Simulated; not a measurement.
**Electron–phonon scattering in TaP (I4_1md)**

Aim: how strongly do electrons couple to phonons in TaP (I4_1md), and what resistivity does that give?

Calculated with an electronic-structure code; DFT PBEsol, scalar-relativistic, plane waves, PAW.

## Step 1: Starting point

The structure is tetragonal, space group I4_1md (No. 109). The conventional cell has a = 3.325 Å, b = 3.325 Å, c = 11.401 Å, α = 90.00°, β = 90.00°, γ = 90.00°. Ta has 6 P at 2.53 to 2.54 Å nearest. P has 6 Ta at 2.53 to 2.54 Å nearest. Farther neighbours are not listed.

## Step 2: Relaxation

Lattice constant and positions set the bands and the force constants, so the cell is relaxed first.

File input.yaml:

```yaml
crystal:
  lattice:
    - [-1.6624996, 1.6624996, 5.70069652]
    - [1.6624996, -1.6624996, 5.70069652]
    - [1.6624996, 1.6624996, -5.70069652]
  atoms:
    - { symbol: Ta, position: [0.74958442, 0.24958442, 0.5] }
    - { symbol: Ta, position: [0.99958442, 0.99958442, 0.0] }
    - { symbol: P, position: [0.16641757, 0.66641757, 0.5] }
    - { symbol: P, position: [0.41641757, 0.41641757, 0.0] }
kpoints:
  mp_grid: { grid: [12, 12, 12] }
hamiltonian:
  xc: pbesol
scf:
  occupations: { method: gaussian, width: 0.1 }
output:
  forces: true
  stress: true
  eigenvalues: true
relax:
  adjacent_minimum: "off"
  f_tol: 0.005
  max_steps: 80
  cell: { stress_tol: 0.05 }
```

The run is started by

```sh
> dft run input.yaml --threads 4 --pin off --max-ram 10240MiB --backend cpu --events-out ev --progress --plain --runs-dir out
```

Numbers of over 12 decimals in the logs are rounded to 6 here.

The program printed:

```text
basis.fft_grid_basis auto: the FFT boxes are laid along the combinations [[1, 0, 1], [0, 1, 1], [0, 0, 1]] of the cell's own vectors, 3.325, 3.325 and 6.167 Å long. The dense box has 24×24×45 points. Along the cell's own vectors, as sized, it would have 45×45×45, 3.52 times as many. Of the 8 symmetry operations that the crystal satisfies within crystal.symmetry.tolerance (time reversal apart; of a slab, those that ke [...]
Engine: dft, aarch64-unknown-linux-gnu
Pseudopotentials: kind: paw
Pseudopotential: Ta, paw, valence charge 13, recommended cutoff 420 eV (normal), Ta.paw
Pseudopotential: P, paw, valence charge 5, recommended cutoff 420 eV (normal), P.paw
Functional definition: PBEsol
  exchange = pbesol_x
  correlation = pbesol_c
Crystal: 4 atoms, lattice volume = 63.025 Å³
Basis set: ecut = 420 eV, 1215 PW (Γ), FFT grids on a1+a3, a2+a3, a3, exchange–correlation on 48×48×90 points (8 copies of the dense FFT grid, shifted against one another)
Bands: 22, of which v1, the nominal top of the filled ones, is band 18 counted from 1 (17 counted from 0)
Symmetry: 8 space group operations
Space group: I41md (ITA 109), of the structure as read, at distance tolerance 4.0e-5 Å
k-points: 163 of 1728 (time reversal used)
Non-local potential: Ta, projectors of the file, l = 0: 3, l = 1: 2, l = 2: 2, l = 3: 1
Non-local potential: P, projectors of the file, l = 0: 2, l = 1: 2, l = 2: 2
PAW form: soft (Blöchl's): semilocal exchange-correlation on the pseudo side does not see the compensation charge
PAW frozen core: Ta, regenerated for the run's functional, and the local potential with it (the file was generated under x = pbe(κ = 0.804, μ = 0.219515), c = pbe(β = 0.066725))
PAW frozen core: P, regenerated for the run's functional, and the local potential with it (the file was generated under x = pbe(κ = 0.804, μ = 0.219515), c = pbe(β = 0.066725))
PAW one-centre angular grid: Ta, 590 points (default); XC on 64 Gauss nodes
PAW one-centre angular grid: P, 110 points (default); XC on 64 Gauss nodes
Initial density: superposition of atomic densities (neutral atoms: chi_scale 0, normalization atom), corrected by the library's trained network
Initial wavefunctions: pseudopotential atomic-orbital guess
Functional: x = pbesol(κ = 0.804, μ = 0.123457), c = pbesol(β = 0.046)
SCF iter   1: F=—  HF=-21097.203309 eV  |F-HF|=—  |Δ(HF+E_count)|=         —  Δρ=7.12e-3  dr2=1.67e-2  ethr=1.77e-3  ⟨swp⟩=5.3  Hψ=17585  notcnv=0
preconditioner: auto → Kerker (q_TF=auto, 2.485 Å⁻¹)  [metal: Δε(μ)=0.019 eV  Ē_g=7.188 eV  σ=0.100 eV  W_gap=0.11  n_scr=12 (ndim 8)  ℏωp=20.9 eV  f_vac=0.000  D(μ)=0.39/eV (n_scr^D=0)]
SCF iter   2: F=—  HF=-21097.202677 eV  |F-HF|=—  |Δ(HF+E_count)|=   6.32e-4  Δρ=4.12e-3  dr2=5.65e-3  ethr=4.63e-5  ⟨swp⟩=1.0  Hψ=4892  notcnv=0
SCF iter   3: F=—  HF=-21097.202361 eV  |F-HF|=—  |Δ(HF+E_count)|=   3.15e-4  Δρ=4.53e-4  dr2=1.33e-4  ethr=1.57e-5  ⟨swp⟩=2.8  Hψ=5275  notcnv=0
SCF iter   4: F=—  HF=-21097.202332 eV  |F-HF|=—  |Δ(HF+E_count)|=   2.97e-5  Δρ=1.11e-4  dr2=6.33e-6  ethr=3.71e-7  ⟨swp⟩=2.7  Hψ=5340  notcnv=0
SCF iter   5: F=—  HF=-21097.202322 eV  |F-HF|=—  |Δ(HF+E_count)|=   9.86e-6  Δρ=1.61e-5  dr2=1.37e-7  ethr=1.76e-8  ⟨swp⟩=2.2  Hψ=5081  notcnv=0
SCF iter   6: F=-21097.202322 eV  HF=-21097.202322 eV  |F-HF|=3.06e-10  |Δ(HF+E_count)|=   8.51e-9  Δρ=2.74e-6  dr2=3.86e-9  ethr=2.78e-10  ⟨swp⟩=5.2  Hψ=14913  notcnv=0
SCF 1 converged in 6 iterations: F = -21097.202322 eV  dr2 = 3.86e-9
  greatest PAW one-centre occupation: 1.000 electrons in one spin orbital (limit 2), on the Ta atom at site 1 (counted from 0), in its partial waves of l = 0
relax step   1: F+E_penalty+E_count = -21097.20232193 eV  Δ(F+E_penalty+E_count) = +0.000e0 eV  max|allowed force component| = 1.173e-2 eV/Å  Δτ_max = 0.0000 Å  P = -4.158 GPa  Ω = 63.025 Å³  (6 SCF iters, dr2 threshold 1.00e-7 eV, accepted)
Crystal: 4 atoms, lattice volume = 60.831 Å³
Basis set: ecut = 420 eV, 1207 PW (Γ), FFT grids on a1+a3, a2+a3, a3, exchange–correlation on 48×48×90 points (8 copies of the dense FFT grid, shifted against one another)
Initial density: handed on by an earlier stage of this run
Initial wavefunctions: those handed on with the density
iter 1 solved again at ethr=1.27e-5 eV; its pass at ethr=3.10e-3 eV (dr2=4.57e-3 eV) is discarded
SCF iter   1: F=—  HF=-21097.210209 eV  |F-HF|=—  |Δ(HF+E_count)|=         —  Δρ=2.33e-3  dr2=4.46e-3  ethr=1.27e-5  ⟨swp⟩=1.2  Hψ=21234  notcnv=0
preconditioner: auto → Kerker (q_TF=auto, 2.500 Å⁻¹)  [metal: Δε(μ)=0.019 eV  Ē_g=7.341 eV  σ=0.100 eV  W_gap=0.11  n_scr=12 (ndim 8)  ℏωp=21.3 eV  f_vac=0.000  D(μ)=0.55/eV (n_scr^D=2)]
SCF iter   2: F=—  HF=-21097.209412 eV  |F-HF|=—  |Δ(HF+E_count)|=   7.96e-4  Δρ=1.31e-3  dr2=1.42e-3  ethr=1.24e-5  ⟨swp⟩=1.8  Hψ=4369  notcnv=0
SCF iter   3: F=—  HF=-21097.208959 eV  |F-HF|=—  |Δ(HF+E_count)|=   4.53e-4  Δρ=2.42e-4  dr2=5.24e-5  ethr=3.95e-6  ⟨swp⟩=2.0  Hψ=5004  notcnv=0
SCF iter   4: F=—  HF=-21097.208939 eV  |F-HF|=—  |Δ(HF+E_count)|=   2.00e-5  Δρ=6.40e-5  dr2=2.55e-6  ethr=1.45e-7  ⟨swp⟩=2.0  Hψ=5186  notcnv=0
SCF iter   5: F=-21097.208939 eV  HF=-21097.208939 eV  |F-HF|=2.43e-8  |Δ(HF+E_count)|=   2.96e-7  Δρ=1.01e-5  dr2=6.54e-8  ethr=1.11e-9  ⟨swp⟩=6.4  Hψ=16574  notcnv=0
SCF 2 converged in 5 iterations: F = -21097.208939 eV  dr2 = 6.54e-8
relax step   2: F+E_penalty+E_count = -21097.20893912 eV  Δ(F+E_penalty+E_count) = -6.617e-3 eV  max|allowed force component| = 2.446e-2 eV/Å  Δτ_max = 0.0062 Å  P = +3.260 GPa  Ω = 60.831 Å³  energy of the carried Pulay correction = +7.029e-4 eV  (5 SCF iters, dr2 threshold 4.00e-7 eV, accepted)
Crystal: 4 atoms, lattice volume = 61.791 Å³
iter 1 solved again at ethr=3.71e-6 eV; its pass at ethr=3.10e-3 eV (dr2=1.33e-3 eV) is discarded
SCF iter   1: F=—  HF=-21097.220104 eV  |F-HF|=—  |Δ(HF+E_count)|=         —  Δρ=1.30e-3  dr2=1.39e-3  ethr=3.71e-6  ⟨swp⟩=3.0  Hψ=22895  notcnv=0
preconditioner: auto → Kerker (q_TF=auto, 2.493 Å⁻¹)  [metal: Δε(μ)=0.021 eV  Ē_g=7.281 eV  σ=0.100 eV  W_gap=0.12  n_scr=12 (ndim 8)  ℏωp=21.1 eV  f_vac=0.000  D(μ)=0.44/eV (n_scr^D=2)]
SCF iter   2: F=—  HF=-21097.219834 eV  |F-HF|=—  |Δ(HF+E_count)|=   2.70e-4  Δρ=7.37e-4  dr2=4.48e-4  ethr=3.71e-6  ⟨swp⟩=1.8  Hψ=4379  notcnv=0
SCF iter   3: F=—  HF=-21097.219690 eV  |F-HF|=—  |Δ(HF+E_count)|=   1.44e-4  Δρ=1.23e-4  dr2=1.29e-5  ethr=1.25e-6  ⟨swp⟩=2.0  Hψ=5055  notcnv=0
SCF iter   4: F=—  HF=-21097.219679 eV  |F-HF|=—  |Δ(HF+E_count)|=   1.01e-5  Δρ=3.23e-5  dr2=6.42e-7  ethr=3.59e-8  ⟨swp⟩=2.0  Hψ=5184  notcnv=0
SCF iter   5: F=-21097.219679 eV  HF=-21097.219679 eV  |F-HF|=7.93e-9  |Δ(HF+E_count)|=   6.43e-8  Δρ=5.08e-6  dr2=1.97e-8  ethr=1.11e-9  ⟨swp⟩=5.1  Hψ=14971  notcnv=0
SCF 3 converged in 5 iterations: F = -21097.219679 eV  dr2 = 1.97e-8
relax step   3: F+E_penalty+E_count = -21097.21967940 eV  Δ(F+E_penalty+E_count) = -1.074e-2 eV  max|allowed force component| = 5.497e-4 eV/Å  Δτ_max = 0.0040 Å  P = -0.070 GPa  Ω = 61.791 Å³  energy of the carried Pulay correction = +3.923e-4 eV  (5 SCF iters, dr2 threshold 4.00e-7 eV, accepted)
[...]
relax step   4: F+E_penalty+E_count = -21097.21970055 eV  Δ(F+E_penalty+E_count) = -2.116e-5 eV  max|allowed force component| = 8.388e-4 eV/Å  Δτ_max = 0.0002 Å  P = -0.003 GPa  Ω = 61.769 Å³  energy of the carried Pulay correction = +3.995e-4 eV  (3 SCF iters, dr2 threshold 5.34e-8 eV, accepted)
Initial wavefunctions: pseudopotential atomic-orbital guess (no wavefunctions were taken with the density)
iter 1 solved again at ethr=1.87e-8 eV; its pass at ethr=3.10e-3 eV (dr2=6.73e-6 eV) is discarded
SCF iter   1: F=—  HF=-21097.219343 eV  |F-HF|=—  |Δ(HF+E_count)|=         —  Δρ=2.99e-5  dr2=7.01e-8  ethr=1.87e-8  ⟨swp⟩=3.9  Hψ=29648  notcnv=0
preconditioner: auto → Kerker (q_TF=auto, 2.494 Å⁻¹)  [metal: Δε(μ)=0.022 eV  Ē_g=7.276 eV  σ=0.100 eV  W_gap=0.13  n_scr=12 (ndim 8)  ℏωp=21.1 eV  f_vac=0.000  D(μ)=0.45/eV (n_scr^D=2)]
SCF iter   2: F=—  HF=-21097.219336 eV  |F-HF|=—  |Δ(HF+E_count)|=   7.11e-6  Δρ=1.58e-5  dr2=2.16e-8  ethr=1.95e-10  ⟨swp⟩=2.0  Hψ=4657  notcnv=0
SCF iter   3: F=—  HF=-21097.219336 eV  |F-HF|=—  |Δ(HF+E_count)|=   1.86e-8  Δρ=7.41e-7  dr2=3.19e-10  ethr=5.99e-11  ⟨swp⟩=2.3  Hψ=6538  notcnv=0
SCF iter   4: F=-21097.219336 eV  HF=-21097.219336 eV  |F-HF|=3.64e-12  |Δ(HF+E_count)|=  7.64e-11  Δρ=1.45e-7  dr2=1.65e-11  ethr=1.00e-12  ⟨swp⟩=5.8  Hψ=14811  notcnv=0
SCF 5 converged in 4 iterations: F = -21097.219336 eV  dr2 = 1.65e-11
relax step   5: F+E_penalty+E_count = -21097.21933575 eV  Δ(F+E_penalty+E_count) = +3.648e-4 eV  max|allowed force component| = 8.094e-4 eV/Å  Δτ_max = 0.0000 Å  P = -0.010 GPa  Ω = 61.769 Å³  stress off target by 2.30e-2 GPa  SCF on the basis re-selected at this cell (its energy is not comparable with the rows above)  (4 SCF iters)
basis re-selected at this cell: Δ(F+E_penalty+E_count) = +3.648e-4 eV, ΔP = -0.008 GPa vs the last step (what re-selecting the basis moved, of the pressure what is left beyond the Pulay correction that the steps carried, after the strain that the cell walked since its last selection, with what the two solves' SCF thresholds leave and, on support functions, any second-order correction that the steps lacked; it is no m [...]
SCF converged after 4 iterations
Free energy (F): -21097.219336 eV
Harris-Foulkes:  -21097.219336 eV  (|F-HF|=3.64e-12)
Internal energy: -21097.217073 eV  (E = F + TS)
E sigma→0 (E₀):  -21097.218205 eV
Entropy (-TS):   -0.002262 eV (-0.566 meV/atom)
Fermi energy:    16.235129 eV
--- Per-component energies (eV) ---
  E_band       = -200.765624
  E_kinetic    = 882.413525
  E_local      = -1389.239161  (includes V_loc(G=0)·N_el)
  E_nonlocal   = 102.637183
  E_hartree    = 493.326429
  E_xc         = -561.386067
  E_vxc        = -536.049257  (∫ρ·V_xc dr)
  E_paw        = -17654.273476  (= ΣΔE_a)
  E_vpaw       = -247.181030  (= ΣTr[D̂ρ^β])
  E_aug_tail   = 0.000312  (compensation charges beyond the density's cutoff)
  E_ewald      = -2971.215303
  E_core_change = 0.519485  (= ΣΔE_core)
  E_smearing   = -0.002262  (= −TS)
  E_closure    = 0.000000  (closes the sum)
  Σ components = -21097.219336   (vs F -21097.219336, Δ=0.00e0)
--- Forces (eV/Å), atoms counted from 1 ---
  atom   1  Ta     0.00000000    -0.00000000     0.00080940
  atom   2  Ta    -0.00000000    -0.00000000     0.00080940
  atom   3  P      0.00000000     0.00000000    -0.00080932
  atom   4  P     -0.00000000     0.00000000    -0.00080932
  max |Σ_I F_I| component: 1.56e-7 eV/Å
--- Stress (GPa, compression-positive) ---
       -0.004169      -0.000000      -0.000000
       -0.000000      -0.004169      -0.000000
       -0.000000      -0.000000      -0.023000
  P = ⅓ Tr σ = -0.0104 GPa (-0.104 kbar)
--- Band table (eV; the first three rows and the last of 163) ---
  k-point 0: bands = [... 14 lower, 13.7054, 14.2495, 14.6324, 14.6324, 17.2935, 18.2918, 18.9115, 19.5388]
  k-point 1: bands = [... 14 lower, 13.5423, 14.0961, 14.7092, 14.9075, 16.9346, 17.7070, 19.0786, 19.1518]
  k-point 2: bands = [... 14 lower, 13.0637, 14.3407, 15.1940, 15.3309, 16.6183, 16.6946, 18.6446, 19.7008]
  k-point 162: bands = [... 14 lower, 13.2197, 13.2197, 15.3871, 15.3871, 17.7524, 17.7524, 19.1426, 19.1426]
--- Relaxed structure (4 steps of the walk, 4 accepted, 1 SCFs on fresh bases) ---
  F+E_penalty+E_count = -21097.21933575 eV   max|allowed force component| = 8.094e-4 eV/Å   (the final SCF, on the basis selected at the relaxed cell)
  cell:  # Å, volume = 61.7686 Å³
    - [-1.654541, 1.654541, 5.640956]
    - [1.654541, -1.654541, 5.640956]
    - [1.654541, 1.654541, -5.640956]
  atoms:
    - { symbol: Ta, position: [0.749379, 0.249379, 0.5] }
    - { symbol: Ta, position: [0.999379, 0.999379, 0] }
    - { symbol: P, position: [0.166623, 0.666623, 0.500000] }
    - { symbol: P, position: [0.416623, 0.416623, 0] }
```

Wall time 25 s (4 threads of Arm Neoverse V2, shared host); peak memory 0.54 GiB.

Step by step:

```csv
step,energy less that of the first step (eV),largest force component (eV/Å),pressure (GPa),volume (Å³)
1,0.0000,0.0117,-4.16,63.02
2,-0.0066,0.0245,3.26,60.83
3,-0.0174,0.0006,-0.07,61.79
4,-0.0174,0.0008,0.00,61.77
5*,-0.0170,0.0008,-0.01,61.77
```

Relaxation steps marked * repeat the geometry before them on a plane-wave basis chosen anew for their cell, so energy and pressure can jump there.

Forces are held to the 8 operations that the run works with; a distortion that breaks them can't arise in this run.

```
conventional cell, symmetrised  before   after  change
                         a (Å)   3.325   3.309  -0.5 %
                         b (Å)   3.325   3.309  -0.5 %
                         c (Å)  11.401  11.282  -1.0 %
              volume (Å³/atom)   15.76   15.44  -2.0 %
```

Final coordinates:

```xyz
4
Lattice="-1.6545 1.6545 5.6410 1.6545 -1.6545 5.6410 1.6545 1.6545 -5.6410" Properties=species:S:1:pos:R:3 pbc="T T T"
Ta    0.0000    1.6545    2.8135
Ta    0.0000    0.0000   11.2749
P     1.6545    0.0000    1.8798
P     0.0000    0.0000    4.7003
```

This step gave:

| Property | Result |
| --- | --- |
| pressure | -0.01045 GPa |
| volume per atom | 15.44 Å³ |
| metallic on mesh | yes |
| gap on the k-mesh | 0 eV |

The largest force is now 8.1e-4 eV/Å and the largest stress component 0.023 GPa.

## Step 3: Tight relaxation

Phonons are second derivatives about the minimum, so the remaining forces must be small: the thresholds are tightened.

File input.yaml:

```yaml
crystal:
  lattice:
    - [-1.6545405176, 1.6545405176, 5.6409562714]
    - [1.6545405176, -1.6545405176, 5.6409562714]
    - [1.6545405176, 1.6545405176, -5.6409562714]
  atoms:
    - { symbol: Ta, position: [0.7493790919, 0.2493790919, 0.5] }
    - { symbol: Ta, position: [0.9993790919, 0.9993790919, 0.0] }
    - { symbol: P, position: [0.1666228981, 0.6666228981, 0.5] }
    - { symbol: P, position: [0.4166228981, 0.4166228981, 0.0] }
kpoints:
  mp_grid: { grid: [12, 12, 12] }
hamiltonian:
  xc: pbesol
scf:
  occupations: { method: methfessel_paxton, width: 0.2 }
output:
  forces: true
  stress: true
  eigenvalues: true
relax:
  adjacent_minimum: "off"
  f_tol: 0.001
  max_steps: 60
  cell: { stress_tol: 0.01 }
```

The program printed:

```text
[the first part of the log is left out]
  E_aug_tail   = 0.000311  (compensation charges beyond the density's cutoff)
  E_ewald      = -2971.342124
  E_core_change = 0.519485  (= ΣΔE_core)
  E_smearing   = 0.001066  (= −TS)
  E_closure    = 0.000000  (closes the sum)
  Σ components = -21097.218029   (vs F -21097.218029, Δ=0.00e0)
--- Forces (eV/Å), atoms counted from 1 ---
  atom   1  Ta     0.00000000    -0.00000000     0.00058367
  atom   2  Ta    -0.00000000     0.00000000     0.00058367
[...]
P = ⅓ Tr σ = -0.0002 GPa (-0.002 kbar)
--- Band table (eV; the first three rows and the last of 163) ---
[...]
--- Relaxed structure (3 steps of the walk, 2 accepted, 1 SCFs on fresh bases) ---
[...]
cell:  # Å, volume = 61.7613 Å³
    - [-1.654681, 1.654681, 5.639336]
    - [1.654681, -1.654681, 5.639336]
    - [1.654681, 1.654681, -5.639336]
  atoms:
    - { symbol: Ta, position: [0.749372, 0.249372, 0.500000] }
    - { symbol: Ta, position: [0.999372, 0.999372, -1.710315282362043e-19] }
    - { symbol: P, position: [0.166630, 0.666630, 0.500000] }
    - { symbol: P, position: [0.416630, 0.416630, 0] }
```

Wall time 20 s (4 threads); peak memory 0.55 GiB; 78 s of CPU time.

Little changed from the start: no atom moved by 0.005 Å and no cell edge by 0.1 %.

Numbers from this step:

```yaml
pressure: -2.38e-4 GPa
```

The largest force is now 5.8e-4 eV/Å and the largest stress component 0.0020 GPa, small enough for phonons.

(Continued in part 2 of 4.)

[Logs are printed without paths, hosts, clocks, repeated set-up lines and the standing remarks that a program may print on its own settings, such as how far it seeks lower states.]

[Hosts, paths, dates, database ids (printed as entryN), source tags and the programs' standing remarks are cut or masked in the printed files.]
